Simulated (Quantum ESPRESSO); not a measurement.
# BP (F-43m): functionals and potentials for phonons

Wanted: the same phonon run on BP (F-43m) at several levels.

Method: DFT LDA, scalar-relativistic, plane waves, PseudoDojo norm-conserving pseudopotentials, in Quantum ESPRESSO 7.5.

**What experiment says.**

“Thermal expansion coefficients of high thermal conducting BAs and BP materials” (2019, arxiv:1906.04101) reports for BP, zinc blende, by single-crystal XRD (Mo K-alpha) (metal-flux-grown single crystal, 100 K): lattice constant a (cubic a at 100 K) 4.5383 ± 0.0008 Å.

For BP, zinc blende (synthetic BP; powder or crystal not specified, 300 K), “Boron phosphide under pressure: in situ study by Raman scattering and X-ray diffraction” (2015, arxiv:1505.05714) gives, by Raman scattering, 514.5 nm, backscattering: Raman mode (TO at Gamma (T2), ambient spectrum) 794 cm⁻¹ [very weak band; the pressure fit in the same paper quotes about 797 cm-1].

### Step 1. Set-up

Symmetry: F-43m, No. 216, cubic system. The conventional cell has a = 4.538 Å, b = 4.538 Å, c = 4.538 Å, α = 90.00°, β = 90.00°, γ = 90.00°. B has 4 P at 1.97 Å nearest. Nearest to P lie 4 B at 1.97 Å. Farther neighbours are not listed.

### Step 2. A probe with smearing

A cheap run with smearing and empty bands tells whether the crystal has a gap, which decides between fixed occupations and smearing later on.

Contents of probe.in:

```
 &control
    calculation='scf',
    prefix='x',
    outdir='./tmp',
    pseudo_dir='./pseudo',
    tprnfor=.true.,
    tstress=.true.,
    verbosity='high',
 /
 &system
    ibrav=0,
    nat=2,
    ntyp=2,
    ecutwfc=76.0,
    occupations='smearing',
    smearing='gaussian',
    degauss=0.01,
 /
 &electrons
    conv_thr=1.0d-07,
    mixing_beta=0.7,
    electron_maxstep=100,
 /
ATOMIC_SPECIES
 B      10.8100  B.upf
 P      30.9738  P.upf
CELL_PARAMETERS angstrom
     0.000000000    2.269000000    2.269000000
     2.269000000    0.000000000    2.269000000
     2.269000000    2.269000000    0.000000000
ATOMIC_POSITIONS crystal
 B      0.000000000   0.000000000   0.000000000
 P      0.250000000   0.250000000   0.250000000
K_POINTS automatic
 6 6 6 0 0 0
```

Run with:

```console
$ OMP_NUM_THREADS=1 mpirun -n 4 pw.x -nk 4 -in probe.in > probe.out
```

Output:

```text
[banners, grids, parts of the stress and lines that vanish by symmetry left out]
Program PWSCF v.7.5
     Message from routine setup:
     using ibrav=0 with symmetry is DISCOURAGED, use correct ibrav instead
[...]
kinetic-energy cutoff     =      76.0000  Ry
     charge density cutoff     =     304.0000  Ry
     scf convergence threshold =      1.0E-07
[...]
Exchange-correlation= SLA  PW   NOGX NOGC
                           (   1   4   0   0   0   0   0)
[...]
24 Sym. Ops. (no inversion) found
[...]
(     0          1          0      )
                  (     0          0          1      )
[...]
( -0.0000000  1.0000000  0.0000000 )
                  ( -0.0000000  0.0000000  1.0000000 )
[...]
(     1          0         -1      )
                  (     0          0         -1      )
[...]
(  0.0000000  1.0000000 -0.0000000 )
[...]
(     1         -1          0      )
                  (     0         -1          0      )
[...]
(  0.0000000 -0.0000000  1.0000000 )
                  (  0.0000000 -1.0000000  0.0000000 )
[...]
number of k points=    16  Gaussian smearing, width (Ry)=  0.0100
[...]
End of self-consistent calculation
[...]
the Fermi energy is     9.6465 ev
!    total energy              =     -19.88979683 Ry
[...]
convergence has been achieved in   6 iterations
[...]
atom    1 type  1   force =     0.00000000    0.00000000    0.00000000
     atom    2 type  2   force =     0.00000000    0.00000000    0.00000000
[...]
Total force =     0.000000     Total SCF correction =     0.000000
[...]
total   stress  (Ry/bohr**3)                   (kbar)     P=      -54.67
[...]
XML data file, charge density, pseudopotentials, collected wavefunctions

   JOB DONE.
```

Wall time 1.6 s (4 MPI ranks of Arm Neoverse V1, shared host); 6.2 s of CPU time.

Read from the output:

```
volume per atom   : 11.68 Å³
pressure          : -5.467 GPa
gap on the k-mesh : 1.315 eV
```

A gap of 1.3 eV opens on this mesh, so the crystal is taken as an insulator; the start stands at -5.5 GPa.

### Step 3. Relaxing the cell and atoms

The relaxation runs at a cutoff a fifth above that of the response, since stress converges more slowly with the basis than frequencies do. Forces and stress are brought to rest with tight thresholds.

Contents of relax.in:

```
 &control
    calculation='vc-relax',
    prefix='x',
    outdir='./tmp',
    pseudo_dir='./pseudo',
    tprnfor=.true.,
    tstress=.true.,
    forc_conv_thr=2.0d-05,
    etot_conv_thr=1.0d-07,
    nstep=40,
 /
 &system
    ibrav=0,
    nat=2,
    ntyp=2,
    ecutwfc=91,
    occupations='fixed',
    nbnd=6,
 /
 &electrons
    conv_thr=1.0d-11,
    mixing_beta=0.7,
    electron_maxstep=100,
 /
 &ions
 /
 &cell
    press_conv_thr=0.2,
 /
ATOMIC_SPECIES
 B      10.8100  B.upf
 P      30.9738  P.upf
CELL_PARAMETERS angstrom
     0.000000000    2.269000000    2.269000000
     2.269000000    0.000000000    2.269000000
     2.269000000    2.269000000    0.000000000
ATOMIC_POSITIONS crystal
 B      0.000000000   0.000000000   0.000000000
 P      0.250000000   0.250000000   0.250000000
K_POINTS automatic
 8 8 8 0 0 0
```

Run with:

```console
$ OMP_NUM_THREADS=1 mpirun -n 4 pw.x -nk 4 -in relax.in > relax.out
```

Output:

```text
[banners, grids, parts of the stress and lines that vanish by symmetry left out]
[banner, memory and clock lines left out]
Program PWSCF v.7.5

[...]
kinetic-energy cutoff     =      91.0000  Ry
     charge density cutoff     =     364.0000  Ry
     scf convergence threshold =      1.0E-11
[...]
energy convergence thresh.=      1.0E-07
     force convergence thresh. =      2.0E-05
     press convergence thresh. =      2.0E-01
     Exchange-correlation= SLA  PW   NOGX NOGC
                           (   1   4   0   0   0   0   0)
[...]
24 Sym. Ops. (no inversion) found
[...]
number of k points=    29
[...]
End of self-consistent calculation
[...]
highest occupied, lowest unoccupied level (ev):     9.0229   10.2527
!    total energy              =     -19.89097727 Ry
[...]
convergence has been achieved in  10 iterations
[...]
atom    1 type  1   force =     0.00000000    0.00000000    0.00000000
     atom    2 type  2   force =    -0.00000000   -0.00000000   -0.00000000
     Total force =     0.000000     Total SCF correction =     0.000000
[...]
total   stress  (Ry/bohr**3)                   (kbar)     P=      -55.37
[...]
number of bfgs steps    =   0
[...]
CELL_PARAMETERS (angstrom)
[...]
ATOMIC_POSITIONS (crystal)
B                0.0000000000        0.0000000000        0.0000000000
P                0.2500000000        0.2500000000        0.2500000000
[...]
New effective cutoffs (rho, wfc):  369.82   92.73
[...]
End of self-consistent calculation
[...]
highest occupied, lowest unoccupied level (ev):     9.4089   10.6106
!    total energy              =     -19.89196255 Ry
[...]
convergence has been achieved in   7 iterations
[...]
atom    1 type  1   force =     0.00000000    0.00000000    0.00000000
     atom    2 type  2   force =    -0.00000000   -0.00000000    0.00000000
     Total force =     0.000000     Total SCF correction =     0.000000
[...]
total   stress  (Ry/bohr**3)                   (kbar)     P=       -9.32
[...]
number of bfgs steps    =   1
[...]
CELL_PARAMETERS (angstrom)
[...]
ATOMIC_POSITIONS (crystal)
B                0.0000000000        0.0000000000        0.0000000000
P                0.2500000000        0.2500000000        0.2500000000
[...]
New effective cutoffs (rho, wfc):  371.22   93.08
[...]
End of self-consistent calculation
[...]
highest occupied, lowest unoccupied level (ev):     9.4865   10.6826
!    total energy              =     -19.89198868 Ry
[...]
convergence has been achieved in   9 iterations
[...]
atom    1 type  1   force =     0.00000000    0.00000000    0.00000000
     atom    2 type  2   force =    -0.00000000   -0.00000000    0.00000000
     Total force =     0.000000     Total SCF correction =     0.000000
[...]
total   stress  (Ry/bohr**3)                   (kbar)     P=        0.45
[...]
number of bfgs steps    =   2
[...]
CELL_PARAMETERS (angstrom)
[...]
ATOMIC_POSITIONS (crystal)
B                0.0000000000        0.0000000000        0.0000000000
P                0.2500000000        0.2500000000        0.2500000000
[...]
New effective cutoffs (rho, wfc):  371.15   93.06
[...]
End of self-consistent calculation
[...]
highest occupied, lowest unoccupied level (ev):     9.4830   10.6793
!    total energy              =     -19.89198874 Ry
[...]
convergence has been achieved in   6 iterations
[...]
atom    1 type  1   force =     0.00000000   -0.00000000   -0.00000000
     atom    2 type  2   force =     0.00000000   -0.00000000   -0.00000000
     Total force =     0.000000     Total SCF correction =     0.000000
[...]
total   stress  (Ry/bohr**3)                   (kbar)     P=       -0.00
[...]
bfgs converged in   4 scf cycles and   3 bfgs steps
[...]
End of BFGS Geometry Optimization
     Final enthalpy           =     -19.8919887407 Ry
     File ./tmp/x.bfgs deleted, as requested
[...]
CELL_PARAMETERS (angstrom)
[...]
ATOMIC_POSITIONS (crystal)
B                0.0000000000        0.0000000000        0.0000000000
P                0.2500000000        0.2500000000        0.2500000000
[...]
Final scf calculation at the relaxed structure.
[...]
kinetic-energy cutoff     =      91.0000  Ry
     charge density cutoff     =     364.0000  Ry
     scf convergence threshold =      1.0E-13
[...]
press convergence thresh. =      2.0E-01
     Exchange-correlation= SLA  PW   NOGX NOGC
                           (   1   4   0   0   0   0   0)
[...]
24 Sym. Ops. (no inversion) found
[...]
number of k points=    29
[...]
c_bands:  1 eigenvalues not converged
     c_bands:  1 eigenvalues not converged
     c_bands:  1 eigenvalues not converged
     c_bands:  1 eigenvalues not converged
[...]
End of self-consistent calculation
[...]
highest occupied, lowest unoccupied level (ev):     9.4830   10.6793
!    total energy              =     -19.89198659 Ry
[...]
convergence has been achieved in  11 iterations
[...]
atom    1 type  1   force =    -0.00000000   -0.00000000    0.00000000
     atom    2 type  2   force =     0.00000000    0.00000000    0.00000000
     Total force =     0.000000     Total SCF correction =     0.000000
[...]
total   stress  (Ry/bohr**3)                   (kbar)     P=       -0.01
[...]
XML data file, charge density, pseudopotentials, collected wavefunctions
```

Elapsed: 12 s, on 4 MPI ranks; 47 s of CPU time.

The steps of the relaxation:

```
step  energy less that of the first step (eV)  largest force (eV/Å)  pressure (GPa)  volume (Å³)
   1                                   0.0000                0.0000           -5.54        23.36
   2                                  -0.0134                0.0000           -0.93        22.71
   3                                  -0.0138                0.0000            0.04        22.58
   4                                  -0.0138                0.0000            0.00        22.59
   5                                  -0.0137                0.0000            0.00        22.59
```

```
conventional cell, symmetrised  before  after  change
                         a (Å)   4.538  4.487  -1.1 %
                         b (Å)   4.538  4.487  -1.1 %
                         c (Å)   4.538  4.487  -1.1 %
              volume (Å³/atom)   11.68  11.29  -3.3 %
```

Final coordinates:

```xyz
2
Lattice="0.0000 2.2436 2.2436 2.2436 0.0000 2.2436 2.2436 2.2436 0.0000" Properties=species:S:1:pos:R:3 pbc="T T T"
B     0.0000    0.0000    0.0000
P     1.1218    1.1218    1.1218
```

The last row of the table of steps is pw.x's closing run on a basis chosen anew for the final cell, so its energy can jump.

Numbers from this step:

| Item | Value |
| --- | --- |
| volume per atom | 11.29 Å³ |
| pressure | -0.001 GPa |
| gap on the k-mesh | 1.196 eV |

The volume changes by -3.3 % from the cell with which this run began.

### Step 4. Ground state

The response is built on this ground state, so it is converged far tighter than an energy would need. With a gap, occupations are fixed, which also allows the response to an electric field.

Contents of scf.in:

```
 &control
    calculation='scf',
    prefix='x',
    outdir='./tmp',
    pseudo_dir='./pseudo',
    tprnfor=.true.,
    tstress=.true.,
 /
 &system
    ibrav=0,
    nat=2,
    ntyp=2,
    ecutwfc=76.0,
    occupations='fixed',
    nbnd=6,
 /
 &electrons
    conv_thr=1.0d-12,
    mixing_beta=0.7,
    electron_maxstep=100,
 /
ATOMIC_SPECIES
 B      10.8100  B.upf
 P      30.9738  P.upf
CELL_PARAMETERS angstrom
     0.000000000    2.243617474    2.243617474
     2.243617474    0.000000000    2.243617474
     2.243617474    2.243617474    0.000000000
ATOMIC_POSITIONS crystal
 B      0.000000000   0.000000000   0.000000000
 P      0.250000000   0.250000000   0.250000000
K_POINTS automatic
 8 8 8 0 0 0
```

Run with:

```console
$ OMP_NUM_THREADS=1 mpirun -n 4 pw.x -nk 4 -in scf.in > scf.out
```

Output:

```text
[banners, grids, parts of the stress and lines that vanish by symmetry left out]
[banner, memory and clock lines left out]
Program PWSCF v.7.5

[...]
kinetic-energy cutoff     =      76.0000  Ry
     charge density cutoff     =     304.0000  Ry
     scf convergence threshold =      1.0E-12
[...]
Exchange-correlation= SLA  PW   NOGX NOGC
                           (   1   4   0   0   0   0   0)
[...]
24 Sym. Ops. (no inversion) found
[...]
number of k points=    29
[...]
End of self-consistent calculation
[...]
highest occupied, lowest unoccupied level (ev):     9.4832   10.6794
!    total energy              =     -19.89193133 Ry
[...]
convergence has been achieved in  10 iterations
[...]
atom    1 type  1   force =    -0.00000000    0.00000000   -0.00000000
     atom    2 type  2   force =     0.00000000   -0.00000000   -0.00000000
     Total force =     0.000000     Total SCF correction =     0.000000
[...]
total   stress  (Ry/bohr**3)                   (kbar)     P=       -0.44
[...]
XML data file, charge density, pseudopotentials, collected wavefunctions
```

It took 2.8 s on 4 MPI ranks.

This step gave:

* pressure: -0.04400 GPa

The cell stands at -0.044 GPa, close enough for phonons.

(Part 1 of 4 ends here.)

[Host names and launcher messages were left out of these logs when they were recorded.]

[Logs are printed without paths, hosts, clocks, repeated set-up lines and the standing remarks that a program may print on its own settings, such as how far it seeks lower states.]

[Hosts, paths, dates, database ids (printed as entryN), source tags and the programs' standing remarks are cut or masked in the printed files.]
